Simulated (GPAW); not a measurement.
**Monolayer T-SnSe2: surface electronic structure**

How far below the vacuum do the levels of monolayer T-SnSe2 lie, and where along the normal do they sit? Spin–orbit coupling is left out of the bands unless a step names it.

Program: GPAW 26.7.0. Level of theory: DFT, PBEsol, PAW datasets of GPAW, plane waves, scalar-relativistic. Results are calculated unless marked as measured.

**1. Set-up**

The cell holds 3 atoms: 2 Se and 1 Sn. Its edges and angles: a = 3.811 Å, b = 3.811 Å, c = 18.056 Å, α = 90.0°, β = 90.0°, γ = 120.0°. It derives from SnSe2. How the cell was made: sheets cut from a layered crystal; 1 sheet. Regions: L1, 1 atom (1 Se); L2, 1 atom (1 Sn); L3, 1 atom (1 Se). Vacuum lies along c.

As a file:

```xyz
3
Lattice="3.8110 0.0000 0.0000 -1.9055 3.3004 0.0000 0.0000 0.0000 18.0557" Properties=species:S:1:pos:R:3
Se    0.0000    2.2003   10.5557
Sn    0.0000    0.0000    9.0279
Se    1.9055    1.1001    7.5000
```

**2. Relaxation**

The cut or typed positions aren't at rest, and spectra shift with geometry, so the relaxation comes first.

File run.py:

```python
import json
import numpy as np
from ase import Atoms
from ase.parallel import paropen
from gpaw import GPAW, PW, FermiDirac, Mixer, MixerDif, setup_paths
from ase.constraints import FixAtoms
from ase.optimize import BFGS

setup_paths.insert(0, '.')
atoms = Atoms(['Se', 'Sn', 'Se'],
              cell=[[3.811, 0.0, 0.0], [-1.9055, 3.300423, 0.0], [0.0, 0.0, 18.055728]],
              scaled_positions=[[0.333333, 0.666667, 0.584619], [0.0, 0.0, 0.5], [0.666667, 0.333333, 0.415381]],
              pbc=(True, True, True))
params = dict(mode=PW(420),
              xc='PBEsol',
              kpts={'size': (6, 6, 1), 'gamma': True},
              occupations=FermiDirac(0.02),
              nbands=-8,
              maxiter=200,
              txt='gs.txt',
              mixer=Mixer(0.05, 8, 80))
atoms.calc = calc = GPAW(**params)
opt = BFGS(atoms, trajectory='relax.traj', logfile='relax.log')
done = opt.run(fmax=0.03, steps=45)
atoms.get_potential_energy()
ef = calc.get_fermi_level()
nk, ns = len(calc.get_ibz_k_points()), calc.get_number_of_spins()
out = dict(free=atoms.get_potential_energy(force_consistent=True), ef=ef, nel=calc.get_number_of_electrons(), cell=atoms.cell[:], frac=atoms.get_scaled_positions(wrap=False),
           eig=[[calc.get_eigenvalues(k, s) for k in range(nk)] for s in range(ns)], forces=atoms.get_forces(apply_constraint=False), done=bool(done))
out['v'] = calc.get_electrostatic_potential().mean(axis=(0, 1))
with paropen('out.json', 'w') as f:
    json.dump(out, f, default=lambda a: a.tolist())
```

Run with:

```
gpaw-setup -f PBEsol Se > setup.log
gpaw-setup -f PBEsol Sn > setup.log
OMP_NUM_THREADS=1 mpirun -n 4 gpaw python run.py > run.log
```

Numbers of over 12 decimals in the logs are rounded to 6 here.

Log:

```text
__  _  _
 | _ |_)|_||  |
 |__||  | ||/\| - 26.7.0

units:  Angstrom and eV
cores:  4
OpenMP: True

Versions:

Paths:

Git-hashes:

OMP_NUM_THREADS: 1

Environment variables:
  GPAW_CPUPY:          False
  GPAW_DEBUG:          False
  GPAW_MPI_BACKEND:    cgpaw
  GPAW_MPI_OPTIONS:    None
  GPAW_NO_C_EXTENSION: False
  GPAW_NO_GPU_MPI:     False
  GPAW_TRACE:          False
  GPAW_USE_GPUS:       False

Input parameters:
  mode=PW(ecut=420.0),
  kpts=MonkhorstPack(size=(6, 6, 1), gamma=True),
  maxiter=200,
  mixer=Pulay(name='pulay', nmaxold=8, beta=0.05, weight=80, sigma=0.015, g_ss=None),
  nbands=-8,
  occupations=Occupations(name='fermi-dirac', width=0.02, fixmagmom=False),
  xc=XC(name='PBEsol')

Diagonalizing LCAO Hamiltonian
Converting LCAO to pw mode

         Se

       Sn
             Se

Atoms  # Å, Bohr magnetons
|   | symbol |         x |        y |         z |    initial magnetic moments |
|---|--------|-----------|----------|-----------|-----------------------------|
| 0 |     Se | -0.000002 | 2.200283 | 10.555722 | ( 0.0000,  0.0000,  0.0000) |
| 1 |     Sn |  0.000000 | 0.000000 |  9.027864 | ( 0.0000,  0.0000,  0.0000) |
| 2 |     Se |  1.905502 | 1.100140 |  7.500006 | ( 0.0000,  0.0000,  0.0000) |

Unit cell  # Å
| periodic |         x |        y |         z |   lengths |     angles |
|----------|-----------|----------|-----------|-----------|------------|
|      yes |  3.811000 | 0.000000 |  0.000000 |  3.811000 |  90.000000 |
|      yes | -1.905500 | 3.300423 |  0.000000 |  3.811000 |  90.000000 |
|      yes |  0.000000 | 0.000000 | 18.055728 | 18.055728 | 119.999999 |

Number of symmetries: 2
Symmetry operations  # r_c * U_cc + t_c -> r_c
|   | kind |            matrix            |
|---|------|------------------------------|
| 0 |  E   |  1, 0, 0,  0, 1, 0,  0, 0, 1 |
| 1 |  i   | -1, 0, 0,  0,-1, 0,  0, 0,-1 |

BZ-sampling:
  Number of BZ points: 36
  Number of IBZ points: 20

  Monkhorst-Pack size: [6, 6, 1]
  Monkhorst-Pack shift: [0.083333, 0.083333, 0.0]

K-points  # in reciprocal-cell coordinates
|     |                                coordinates |     weight |
|-----|--------------------------------------------|------------|
|   0 | (  0.00000000,   0.00000000,   0.00000000) | 0.02777778 |
|   1 | (  0.00000000,   0.16666667,   0.00000000) | 0.05555556 |
|   2 | (  0.00000000,   0.33333333,   0.00000000) | 0.05555556 |
|   3 | (  0.00000000,   0.50000000,   0.00000000) | 0.02777778 |
|   4 | (  0.16666667,  -0.33333333,   0.00000000) | 0.05555556 |
|   5 | (  0.16666667,  -0.16666667,   0.00000000) | 0.05555556 |
|   6 | (  0.16666667,   0.00000000,   0.00000000) | 0.05555556 |
|   7 | (  0.16666667,   0.16666667,   0.00000000) | 0.05555556 |
|   8 | (  0.16666667,   0.33333333,   0.00000000) | 0.05555556 |
|   9 | (  0.16666667,   0.50000000,   0.00000000) | 0.05555556 |
| ... |                                            |            |
|  19 | (  0.50000000,   0.50000000,   0.00000000) | 0.02777778 |

Plane wave coefficients: 4479
Cutoff: 420.0 eV

Spin-components: 1 (collinear spins)
Bands:           21
Projectors:      16
Spin-degeneracy: 2
Datatype:        complex128

  Storage: CPU
  Wave functions: 29_762_880 bytes (7_440_720 per core)
  Projectors: 32_597_440 bytes (8_149_360 per core)

Parallelization:
  kpt:    4
  domain: 1
  band:   1

Density:
  Valence electrons: 26.0
  Components: 1
  Grid points: [20 20 90]
  Charge: 0.0  # |e|

Potential:
  Grid points: [20 20 90]

species:
  Se:
    name:    Selenium
    Z:       34.0
    valence: 6
    core:    28
    charge:  0.0  # [|e|]
    compensation charges:
      type: gauss
      rc: 0.27  # [Å]
      lmax: 2
    cutoffs:
      filter: 1.77  # [Å]
      core: 2.67  # [Å]
    projectors
    | kind |    occ | energy [eV] | rcut [Å] |
    |------|--------|-------------|----------|
    |   4s |  2.000 |     -17.281 |    0.847 |
    |   4p |  4.000 |      -6.511 |    1.005 |
    |    s |        |       9.930 |    0.847 |
    |    p |        |      20.700 |    1.005 |
    |    d |        |       0.000 |    0.847 |

    Using partial waves for Se as LCAO basis

  Sn:
    name:    Tin
    Z:       50.0
    valence: 14
    core:    36
    charge:  0.0  # [|e|]
    compensation charges:
      type: gauss
      rc: 0.38  # [Å]
      lmax: 2
    cutoffs:
      filter: 2.23  # [Å]
      core: 2.35  # [Å]
    projectors
    | kind |    occ | energy [eV] | rcut [Å] |
    |------|--------|-------------|----------|
    |   5s |  2.000 |     -10.584 |    1.201 |
    |   5p |  2.000 |      -3.711 |    1.270 |
    |   4d | 10.000 |     -25.798 |    1.185 |
    |    s |        |      16.628 |    1.201 |
    |    p |        |      23.501 |    1.270 |
    |    d |        |       1.413 |    1.185 |

    Using partial waves for Sn as LCAO basis

Reference energy: -300052.566556  # eV

eigensolver:
  PPCG
  Converge bands: occupied
  niter=2

density mixing:
  Pulay-Mixer
  Linear mixing parameters: 0.05
  Old densities: 8
  Fourier metric: weight=80, sigma=0.015

occupation numbers:
  Fermi-Dirac:
    width: 0.0200  # eV

poisson solver:
  ecut: 3360.0  # eV

xc functional:
  name: PBEsol with 2 nearest neighbor stencil

Initialization done in: 1.076 s

convergence criteria:
- Maximum [total energy] change in last 3 cyles: 0.0005 eV / valence electron
- Maximum integral of absolute [dens]ity change: 0.0001 electrons / valence electron
- Maximum integral of absolute [eigenst]ate change: 4e-08 eV^2 / valence electron
maximum number of iterations: 200

SCF iterations
|iter     |     time |      energy | eigst |  dens |
|---------|----------|-------------|-------|-------|
|iter:   1|       0s |  -13.244829 | +0.06 |       |
|iter:   2|       1s |  -13.197658 | -1.96 | -1.23 |
|iter:   3|       2s |  -13.013504 | -2.02 | -1.27 |
|iter:   4|       3s |  -13.005349 | -2.91 | -1.53 |
|iter:   5|       3s |  -12.994935 | -3.12 | -1.66 |
|iter:   6|       4s |  -12.993519c| -3.68 | -2.02 |
|iter:   7|       5s |  -12.992494c| -4.20 | -2.57 |
|iter:   8|       6s |  -12.992517c| -5.25 | -3.11 |
|iter:   9|       7s |  -12.992504c| -5.85 | -3.19 |
|iter:  10|       7s |  -12.992506c| -6.42 | -3.78 |
|iter:  11|       8s |  -12.992507c| -6.55 | -3.81 |
|iter:  12|       9s |  -12.992507c| -7.55c| -4.60c|

Converged in 12 steps
SCF loop duration: 9.743 s (0.812 s/step)
Energy contributions relative to reference atoms: (reference = -300052.566556)

Energy contributions:
  Kinetic:          26.707171
  Coulomb:         -24.273624
  Zero:             -0.131302
  External:          0.000000
  Xc:              -15.294752
  Entropy:          -0.000000
  Spinorbit:         0.000000
  ----------------------------
  Free energy:     -12.992507
  Extrapolated:    -12.992507

dipole moment: (-6.365258, -11.024951, 0.000145)  # |e|*Ang

Fermi level: -1.905
Eigenvalues  # (at kpt = [0.000, 0.000, 0.000])
| band index |      eig [eV] | occ [0-2] |
|------------|---------------|-----------|
|          0 |       -23.410 |     2.000 |
|        ... |               |           |
|          5 |       -16.130 |     2.000 |
|          6 |       -14.584 |     2.000 |
|          7 |        -7.817 |     2.000 |
|          8 |        -3.344 |     2.000 |
|          9 |        -2.953 |     2.000 |
|         10 |        -2.953 |     2.000 |
|         11 |        -2.509 |     2.000 |
|         12 |        -2.509 |     2.000 |
|         13 |        -0.673 |     0.000 |
|         14 |         0.591 |     0.000 |
|         15 |         2.239 |     0.000 |
|         16 |         2.239 |     0.000 |
|         17 |         3.274 |     0.000 |
|         18 |         3.502 |     0.000 |
|         19 |         4.305 |     0.000 |
|         20 |         5.614 |     0.000 |

Gap: 0.909 eV
Transition (v -> c):
  (s=0, k=5, n=12, [0.17, -0.17, 0.00]) -> (s=0, k=16, n=13, [0.50, 0.00, 0.00])
Direct/indirect transitions are different
Direct gap: 1.210 eV
Transition at: (s=0, k=3, n=12, [0.00, 0.50, 0.00])

Forces  # eV/Ang
|        x |        y |        z |
|----------|----------|----------|
| -0.00000 | -0.00003 |  0.53693 |  # Se   0
|  0.00000 |  0.00000 |  0.00000 |  # Sn   1
|  0.00000 |  0.00003 | -0.53693 |  # Se   2

Force computation time: 0.083  # s

         Se

       Sn
             Se

Atoms  # Å, Bohr magnetons
|   | symbol |         x |        y |         z |    initial magnetic moments |
|---|--------|-----------|----------|-----------|-----------------------------|
| 0 |     Se | -0.000002 | 2.200283 | 10.563392 | ( 0.0000,  0.0000,  0.0000) |
| 1 |     Sn |  0.000000 | 0.000000 |  9.027864 | ( 0.0000,  0.0000,  0.0000) |
| 2 |     Se |  1.905502 | 1.100140 |  7.492336 | ( 0.0000,  0.0000,  0.0000) |

Unit cell  # Å
| periodic |         x |        y |         z |   lengths |     angles |
|----------|-----------|----------|-----------|-----------|------------|
|      yes |  3.811000 | 0.000000 |  0.000000 |  3.811000 |  90.000000 |
|      yes | -1.905500 | 3.300423 |  0.000000 |  3.811000 |  90.000000 |
|      yes |  0.000000 | 0.000000 | 18.055728 | 18.055728 | 119.999999 |

Initialization done in: 0.220 s

convergence criteria:
- Maximum [total energy] change in last 3 cyles: 0.0005 eV / valence electron
- Maximum integral of absolute [dens]ity change: 0.0001 electrons / valence electron
- Maximum integral of absolute [eigenst]ate change: 4e-08 eV^2 / valence electron
maximum number of iterations: 200

SCF iterations
|iter     |     time |      energy | eigst |  dens |
|---------|----------|-------------|-------|-------|
|iter:   1|      10s |  -13.002143c| -4.00 |       |
|iter:   2|      11s |  -13.001657c| -5.45 | -2.69 |
|iter:   3|      12s |  -13.000400c| -4.49 | -2.77 |
|iter:   4|      13s |  -13.000156c| -5.41 | -3.18 |
|iter:   5|      13s |  -13.000131c| -6.16 | -3.59 |
|iter:   6|      14s |  -13.000118c| -6.19 | -3.49 |
|iter:   7|      15s |  -13.000118c| -7.86c| -4.03c|

Converged in 7 steps
SCF loop duration: 5.677 s (0.811 s/step)
Energy contributions relative to reference atoms: (reference = -300052.566556)

Energy contributions:
  Kinetic:          25.964799
  Coulomb:         -23.662058
  Zero:             -0.133787
  External:          0.000000
  Xc:              -15.169073
  Entropy:          -0.000000
  Spinorbit:         0.000000
  ----------------------------
  Free energy:     -13.000118
  Extrapolated:    -13.000118

dipole moment: (-6.364913, -11.024353, 0.002032)  # |e|*Ang

Fermi level: -1.947
Eigenvalues  # (at kpt = [0.000, 0.000, 0.000])
| band index |      eig [eV] | occ [0-2] |
|------------|---------------|-----------|
|          0 |       -23.401 |     2.000 |
|        ... |               |           |
|          5 |       -16.099 |     2.000 |
|          6 |       -14.576 |     2.000 |
|          7 |        -7.834 |     2.000 |
|          8 |        -3.359 |     2.000 |
|          9 |        -2.927 |     2.000 |
|         10 |        -2.927 |     2.000 |
|         11 |        -2.488 |     2.000 |
|         12 |        -2.488 |     2.000 |
|         13 |        -0.671 |     0.000 |
|         14 |         0.611 |     0.000 |
|         15 |         2.249 |     0.000 |
|         16 |         2.249 |     0.000 |
|         17 |         3.274 |     0.000 |
|         18 |         3.503 |     0.000 |
|         19 |         4.307 |     0.000 |
|         20 |         5.620 |     0.000 |

Gap: 0.891 eV
Transition (v -> c):
  (s=0, k=5, n=12, [0.17, -0.17, 0.00]) -> (s=0, k=16, n=13, [0.50, 0.00, 0.00])
Direct/indirect transitions are different
Direct gap: 1.197 eV
Transition at: (s=0, k=16, n=12, [0.50, 0.00, 0.00])

Forces  # eV/Ang
|        x |        y |        z |
|----------|----------|----------|
|  0.00001 | -0.00000 |  0.48136 |  # Se   0
|  0.00000 |  0.00000 |  0.00000 |  # Sn   1
| -0.00001 |  0.00000 | -0.48136 |  # Se   2

Force computation time: 0.105  # s

         Se

       Sn

             Se

Atoms  # Å, Bohr magnetons
|   | symbol |         x |         y |         z |    initial magnetic moments |
|---|--------|-----------|-----------|-----------|-----------------------------|
| 0 |     Se | -0.000001 |  2.200282 | 10.629843 | ( 0.0000,  0.0000,  0.0000) |
| 1 |     Sn |  0.000000 | -0.000000 |  9.027864 | ( 0.0000,  0.0000,  0.0000) |
| 2 |     Se |  1.905501 |  1.100141 |  7.425885 | ( 0.0000,  0.0000,  0.0000) |

Unit cell  # Å
| periodic |         x |        y |         z |   lengths |     angles |
|----------|-----------|----------|-----------|-----------|------------|
|      yes |  3.811000 | 0.000000 |  0.000000 |  3.811000 |  90.000000 |
|      yes | -1.905500 | 3.300423 |  0.000000 |  3.811000 |  90.000000 |
|      yes |  0.000000 | 0.000000 | 18.055728 | 18.055728 | 119.999999 |

Initialization done in: 0.232 s

convergence criteria:
- Maximum [total energy] change in last 3 cyles: 0.0005 eV / valence electron
- Maximum integral of absolute [dens]ity change: 0.0001 electrons / valence electron
- Maximum integral of absolute [eigenst]ate change: 4e-08 eV^2 / valence electron
maximum number of iterations: 200

SCF iterations
|iter     |     time |      energy | eigst |  dens |
|---------|----------|-------------|-------|-------|
|iter:   1|      16s |  -13.182041 | -2.10 |       |
|iter:   2|      17s |  -13.141185 | -3.54 | -1.73 |
|iter:   3|      18s |  -13.040311 | -2.62 | -1.81 |
|iter:   4|      19s |  -13.021985 | -3.53 | -2.22 |
|iter:   5|      19s |  -13.017970 | -3.79 | -2.65 |
|iter:   6|      20s |  -13.016739c| -3.89 | -2.46 |
|iter:   7|      21s |  -13.016345c| -4.77 | -2.91 |
|iter:   8|      22s |  -13.016250c| -5.63 | -3.03 |
|iter:   9|      23s |  -13.016249c| -6.84 | -3.76 |
|iter:  10|      23s |  -13.016248c| -7.73c| -3.88 |
|iter:  11|      24s |  -13.016248c| -7.87c| -4.34c|

Converged in 11 steps
SCF loop duration: 8.799 s (0.800 s/step)
Energy contributions relative to reference atoms: (reference = -300052.566556)

Energy contributions:
  Kinetic:          20.108000
  Coulomb:         -18.889702
  Zero:             -0.124860
  External:          0.000000
  Xc:              -14.109685
  Entropy:          -0.000000
  Spinorbit:         0.000000
  ----------------------------
  Free energy:     -13.016248
  Extrapolated:    -13.016248

dipole moment: (-6.366989, -11.027949, 0.000268)  # |e|*Ang

Fermi level: -1.890
Eigenvalues  # (at kpt = [0.000, 0.000, 0.000])
| band index |      eig [eV] | occ [0-2] |
|------------|---------------|-----------|
|          0 |       -23.332 |     2.000 |
|        ... |               |           |
|          5 |       -15.831 |     2.000 |
|          6 |       -14.501 |     2.000 |
|          7 |        -7.980 |     2.000 |
|          8 |        -3.484 |     2.000 |
|          9 |        -2.712 |     2.000 |
|         10 |        -2.712 |     2.000 |
|         11 |        -2.313 |     2.000 |
|         12 |        -2.313 |     2.000 |
|         13 |        -0.665 |     0.000 |
|         14 |         0.783 |     0.000 |
|         15 |         2.335 |     0.000 |
|         16 |         2.335 |     0.000 |
|         17 |         3.270 |     0.000 |
|         18 |         3.502 |     0.000 |
|         19 |         4.319 |     0.000 |
|         20 |         5.661 |     0.000 |

Gap: 0.724 eV
Transition (v -> c):
  (s=0, k=5, n=12, [0.17, -0.17, 0.00]) -> (s=0, k=16, n=13, [0.50, 0.00, 0.00])
Direct/indirect transitions are different
Direct gap: 1.073 eV
Transition at: (s=0, k=19, n=12, [0.50, 0.50, 0.00])

Forces  # eV/Ang
|        x |        y |        z |
|----------|----------|----------|
|  0.00000 | -0.00000 | -0.20525 |  # Se   0
|  0.00000 |  0.00000 |  0.00000 |  # Sn   1
| -0.00000 |  0.00000 |  0.20525 |  # Se   2

Force computation time: 0.092  # s

         Se

       Sn
             Se

Atoms  # Å, Bohr magnetons
|   | symbol |         x |         y |         z |    initial magnetic moments |
|---|--------|-----------|-----------|-----------|-----------------------------|
| 0 |     Se | -0.000001 |  2.200282 | 10.609978 | ( 0.0000,  0.0000,  0.0000) |
| 1 |     Sn |  0.000000 | -0.000000 |  9.027864 | ( 0.0000,  0.0000,  0.0000) |
| 2 |     Se |  1.905501 |  1.100141 |  7.445750 | ( 0.0000,  0.0000,  0.0000) |

Unit cell  # Å
| periodic |         x |        y |         z |   lengths |     angles |
|----------|-----------|----------|-----------|-----------|------------|
|      yes |  3.811000 | 0.000000 |  0.000000 |  3.811000 |  90.000000 |
|      yes | -1.905500 | 3.300423 |  0.000000 |  3.811000 |  90.000000 |
|      yes |  0.000000 | 0.000000 | 18.055728 | 18.055728 | 119.999999 |

Initialization done in: 0.218 s

convergence criteria:
- Maximum [total energy] change in last 3 cyles: 0.0005 eV / valence electron
- Maximum integral of absolute [dens]ity change: 0.0001 electrons / valence electron
- Maximum integral of absolute [eigenst]ate change: 4e-08 eV^2 / valence electron
maximum number of iterations: 200

SCF iterations
|iter     |     time |      energy | eigst |  dens |
|---------|----------|-------------|-------|-------|
|iter:   1|      25s |  -13.035377 | -3.18 |       |
|iter:   2|      26s |  -13.031709 | -4.61 | -2.25 |
|iter:   3|      27s |  -13.022696c| -3.62 | -2.34 |
|iter:   4|      28s |  -13.020755c| -4.46 | -2.76 |
|iter:   5|      29s |  -13.020688c| -5.73 | -3.08 |
|iter:   6|      30s |  -13.020592c| -5.45 | -3.06 |
|iter:   7|      31s |  -13.020591c| -7.16 | -3.59 |
|iter:   8|      31s |  -13.020586c| -6.73 | -3.61 |
|iter:   9|      32s |  -13.020586c| -7.68c| -4.32c|

Converged in 9 steps
SCF loop duration: 7.338 s (0.815 s/step)
Energy contributions relative to reference atoms: (reference = -300052.566556)

Energy contributions:
  Kinetic:          21.850772
  Coulomb:         -20.320634
  Zero:             -0.127567
  External:          0.000000
  Xc:              -14.423157
  Entropy:          -0.000000
  Spinorbit:         0.000000
  ----------------------------
  Free energy:     -13.020586
  Extrapolated:    -13.020586

dipole moment: (-6.366443, -11.027003, -0.000181)  # |e|*Ang

Fermi level: -1.902
Eigenvalues  # (at kpt = [0.000, 0.000, 0.000])
| band index |      eig [eV] | occ [0-2] |
|------------|---------------|-----------|
|          0 |       -23.352 |     2.000 |
|        ... |               |           |
|          5 |       -15.910 |     2.000 |
|          6 |       -14.524 |     2.000 |
|          7 |        -7.938 |     2.000 |
|          8 |        -3.448 |     2.000 |
|          9 |        -2.776 |     2.000 |
|         10 |        -2.776 |     2.000 |
|         11 |        -2.365 |     2.000 |
|         12 |        -2.365 |     2.000 |
|         13 |        -0.665 |     0.000 |
|         14 |         0.731 |     0.000 |
|         15 |         2.308 |     0.000 |
|         16 |         2.308 |     0.000 |
|         17 |         3.271 |     0.000 |
|         18 |         3.501 |     0.000 |
|         19 |         4.315 |     0.000 |
|         20 |         5.648 |     0.000 |

Gap: 0.774 eV
Transition (v -> c):
  (s=0, k=5, n=12, [0.17, -0.17, 0.00]) -> (s=0, k=16, n=13, [0.50, 0.00, 0.00])
Direct/indirect transitions are different
Direct gap: 1.112 eV
Transition at: (s=0, k=19, n=12, [0.50, 0.50, 0.00])

Forces  # eV/Ang
|        x |        y |        z |
|----------|----------|----------|
|  0.00000 | -0.00000 | -0.02061 |  # Se   0
|  0.00000 |  0.00000 |  0.00000 |  # Sn   1
| -0.00000 |  0.00000 |  0.02061 |  # Se   2

Force computation time: 0.084  # s
```

Run time: 36 s. Hardware: 4 MPI ranks of Arm Neoverse V1, shared host.

(Continued in part 2 of 2.)

[Logs are printed without paths, hosts, clocks, repeated set-up lines and the standing remarks that a program may print on its own settings, such as how far it seeks lower states.]

[Hosts, paths, dates, database ids (printed as entryN), source tags and the programs' standing remarks are cut or masked in the printed files.]

[Maps of the electrostatic potential energy from the unnamed code leave out the sawtooth potential of an applied field or a dipole correction, so their vacuum need not be flat; work functions include it.]
